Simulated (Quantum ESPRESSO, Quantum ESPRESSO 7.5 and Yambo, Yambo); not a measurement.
# MoSeS (2H monolayer (Janus)): G0W0 with Yambo, start to end

Wanted: ground state, empty states, screening and self-energy for MoSeS (2H monolayer (Janus)).

Program: Quantum ESPRESSO 7.5 and Yambo 5.3.0. Level of theory: PBE and many-body steps on it, plane waves. Results are calculated unless marked as measured.

**What was measured.**

- Gap 1.755 eV: optical gap, A-exciton transition energy from PL; photoluminescence; 77 K; monolayer (exfoliated MoSe2 monolayer thermally sulfurized at 800 C) on SiO2/Si (“Lifetime of Excitons in Janus Monolayer MoSSe Prepared from Exfoliated MoSe2”, 2021, arxiv:2112.11211).

This is a report of a sequence of runs, with most program output left out.

## (1) The structure

The cell holds 3 atoms: 1 Mo, 1 S and 1 Se. Cell: a = 3.252 Å, b = 3.252 Å, c = 16.000 Å, α = 90.0°, β = 90.0°, γ = 120.0°. Vacuum lies along c.

The structure was relaxed with PBE. The runs that relaxed it are not among those shown.

## (2) Ground state

This step: Quantum ESPRESSO 7.5; DFT, PBE, plane waves, norm-conserving pseudopotentials.

The ground-state density comes first.

File pw.in:

```
&control
  calculation = 'scf'
  prefix = 'x'
  outdir = 'o'
  pseudo_dir = 'pseudo'
/
&system
  ibrav = 0
  nat = 3
  ntyp = 3
  ecutwfc = 104.0
  nbnd = 27
  force_symmorphic = .true.
/
&electrons
  conv_thr = 1e-10
  electron_maxstep = 80
  mixing_beta = 0.5
/
ATOMIC_SPECIES
  Mo 95.95 Mo.upf
  S 32.06 S.upf
  Se 78.971 Se.upf
CELL_PARAMETERS angstrom
  3.2520934869 0.0000000003 0.0000000000
  -1.6260467437 2.8163955750 0.0000000000
  0.0000000000 0.0000000000 16.0000000000
ATOMIC_POSITIONS crystal
  Mo 0.3333333333 0.6666666667 0.5036921173
  S 0.6666666667 0.3333333333 0.5991880262
  Se 0.6666666667 0.3333333333 0.3971198565
K_POINTS automatic
  12 12 1 0 0 0
```

The run is started by

```bash
$ OMP_NUM_THREADS=1 mpirun -n 8 pw.x -nk 8 -in pw.in > pw.out
```

The job ended after 25 s (8 MPI ranks of Intel Xeon 6975P-C (Granite Rapids), shared host; peak memory 1.4 GiB; 3.3 min of CPU time).

Numbers from this step:

| Property | Result |
| --- | --- |
| total energy | -11419.6235 eV |
| gap | 1.560 eV |
| k of the valence top | 0, 0, 0 |
| k of the conduction bottom | 0.3333, 0.3333, 0 |
| least direct gap | 1.566 eV |

The gap is indirect, with the least direct gap 0.006 eV higher.

## (3) Empty states on the mesh, 6×6×1 mesh, 90 bands

The sums over transitions need many empty states on a uniform mesh; this step solves for them.

Edit pw.in of step 2 so:

```diff
@@ -1,3 +1,3 @@
 &control
-  calculation = 'scf'
+  calculation = 'nscf'
   prefix = 'x'
@@ -11,3 +11,3 @@
   ecutwfc = 104.0
-  nbnd = 27
+  nbnd = 90
   force_symmorphic = .true.
@@ -15,5 +15,6 @@
 &electrons
-  conv_thr = 1e-10
+  conv_thr = 1e-9
   electron_maxstep = 80
-  mixing_beta = 0.5
+  diago_full_acc = .true.
+  diago_thr_init = 5e-6
 /
@@ -32,2 +33,2 @@
 K_POINTS automatic
-  12 12 1 0 0 0
+  6 6 1 0 0 0
```

The run is started by

```bash
$ OMP_NUM_THREADS=1 mpirun -n 8 pw.x -nk 4 -in pw.in > pw.out
```

Elapsed: 12 s, on 8 MPI ranks; peak memory 1.1 GiB.

Numbers from this step:

* gap: 1.560 eV
* k of the valence top: 0, 0, 0
* k of the conduction bottom: 0.3333, 0.3333, 0
* least direct gap: 1.566 eV
* k points computed: 7
* lowest point of the top converged band, above the valence top: 31.52 eV

On this mesh the gap is 1.560 eV.

## (4) Conversion and set-up

This step: Yambo 5.3.0; conversion and set-up on PBE, plane waves, norm-conserving pseudopotentials.

The states are converted to the many-body program's format and the q mesh is built.

The run is started by

```bash
$ (cd o/x.save; p2y > p2y.log; mv SAVE ../..); yambo > setup.log
```

## (5) Screening and self-energy, 6×6×1 mesh, 90 bands, screening to 108.8 eV

Now the one-shot GW correction: screening in the RPA, then the self-energy of the levels asked for.

This step: G0W0 on PBE, plane waves, norm-conserving pseudopotentials.

File gw1.in:

```
HF_and_locXC
gw0
dyson
ppa
em1d
rim_cut
rim_w
RandQpts= 3000000
RandGvec= 100 RL
CUTGeo= "slab z"
RandGvecW= 9 RL
EXXRLvcs= 104 Ry
VXCRLvcs= 416 Ry
Chimod= "HARTREE"
% BndsRnXp
 1 | 90 |
%
NGsBlkXp= 8 Ry
% LongDrXp
 1 | 1 | 0 |
%
% GbndRnge
 1 | 90 |
%
DysSolver= "n"
ExtendOut
PPAPntXp= 27.21138 eV
% QPkrange
 1 | 1 | 21 | 24 |
 7 | 7 | 21 | 24 |
%
```

The run is started by

```bash
$ OMP_NUM_THREADS=2 mpirun -n 4 yambo -F gw1.in -J gw1 -C gw1 > gw1.log
```

This step gave:

| Property | Result |
| --- | --- |
| G0W0 gap on the points computed | 2.431 eV |
| starting gap on the mesh | 1.560 eV |
| k of the valence top | 0.3333, 0.3333, 0 |
| k of the conduction bottom | 0.3333, 0.3333, 0 |
| least direct G0W0 gap on the computed points | 2.431 eV |
| Z at the valence top | 0.7376 |
| Z at the conduction bottom | 0.7319 |

The gap on the mesh goes from 1.56 eV to 2.43 eV, a correction of +0.87 eV.

Limits: finite bands, cutoff and mesh; no spin-orbit coupling. v1 is the top filled band, c1 the lowest empty one. Levels before and after the correction, in eV, zero at the valence-band top of each column:

|  | conduction bottom | valence top |
| --- | --- | --- |
| Kohn-Sham | 1.56 | 0.00 |
| G0W0 | 2.43 | 0.00 |

|  | level | energy (eV) |
| --- | --- | --- |
| Kohn-Sham | (0.333 0.333 0) v2 | -2.089 |
| Kohn-Sham | (0.333 0.333 0) v1 | -0.006 |
| Kohn-Sham | (0.333 0.333 0) c1 | 1.560 |
| Kohn-Sham | (0.333 0.333 0) c2 | 2.838 |
| G0W0 | (0.333 0.333 0) v2 | -2.567 |
| G0W0 | (0.333 0.333 0) v1 | 0.000 |
| G0W0 | (0.333 0.333 0) c1 | 2.431 |
| G0W0 | (0.333 0.333 0) c2 | 3.621 |

## (6) Where the time went

Times are wall times on the hardware named with each run, good to a factor of about two.

| step | time | memory (GiB) |
| --- | --- | --- |
| ground state | 25 s | 1.4 |
| empty states on the mesh | 12 s | 1.1 |

## (7) Outcome

```
PBE gap              : 1.56 eV, indirect (only 6 meV under the direct gap)
G0W0 gap on the mesh : 2.43 eV
GW settings          : 6×6×1 mesh, 90 bands, screening to 108.8 eV, Godby-Needs plasmon pole
known limits         : not at the basis limit; no spin-orbit coupling
```

**Reading.** G0W0 moves the gap on the mesh from 1.56 eV to 2.43 eV (+0.87 eV), with Z of 0.74 and 0.73 at the edges. Only 2 of the mesh's irreducible points were corrected, so a valley elsewhere could overtake. The dearest step here is «screening and self-energy». Against experiment, by G0W0@PBE: the direct gap of 2.43 eV lies +0.68 eV from the measured 1.755 eV (exciton, 77 K, on SiO2/Si, 2021). An exciton line or allowed optical edge lies below the quasiparticle gap by the binding energy; a forbidden edge can push the onset above it. The computed sheet is free-standing; a substrate or cover screens it further and lowers both gap and binding, while the exciton line moves little. The calculation has static nuclei and no excitons; a measured gap holds zero-point and thermal motion, which mostly lowers it. Bands and cutoff are finite, so the gap is not at the basis limit. The miss can reach some tenths of an eV and take either sign; the mesh is an error of its own. In the G0W0 run levels were corrected at 2 k points alone, so a gap called «on the mesh» is the least over those, and an edge elsewhere would be missed. The many-body steps are scalar-relativistic: spin-orbit coupling is not in them.

[Paths, hosts, dates, memory and timing lines, banners, echoed tables and standing remarks are left out of the program output.]

[Logs are printed without paths, hosts, clocks, repeated set-up lines and the standing remarks that a program may print on its own settings, such as how far it seeks lower states.]

[Runs of the session that timed out or met a known fault of the program may be left out.]

[Hosts, paths, dates, database ids (printed as entryN), source tags and the programs' standing remarks are cut or masked in the printed files.]
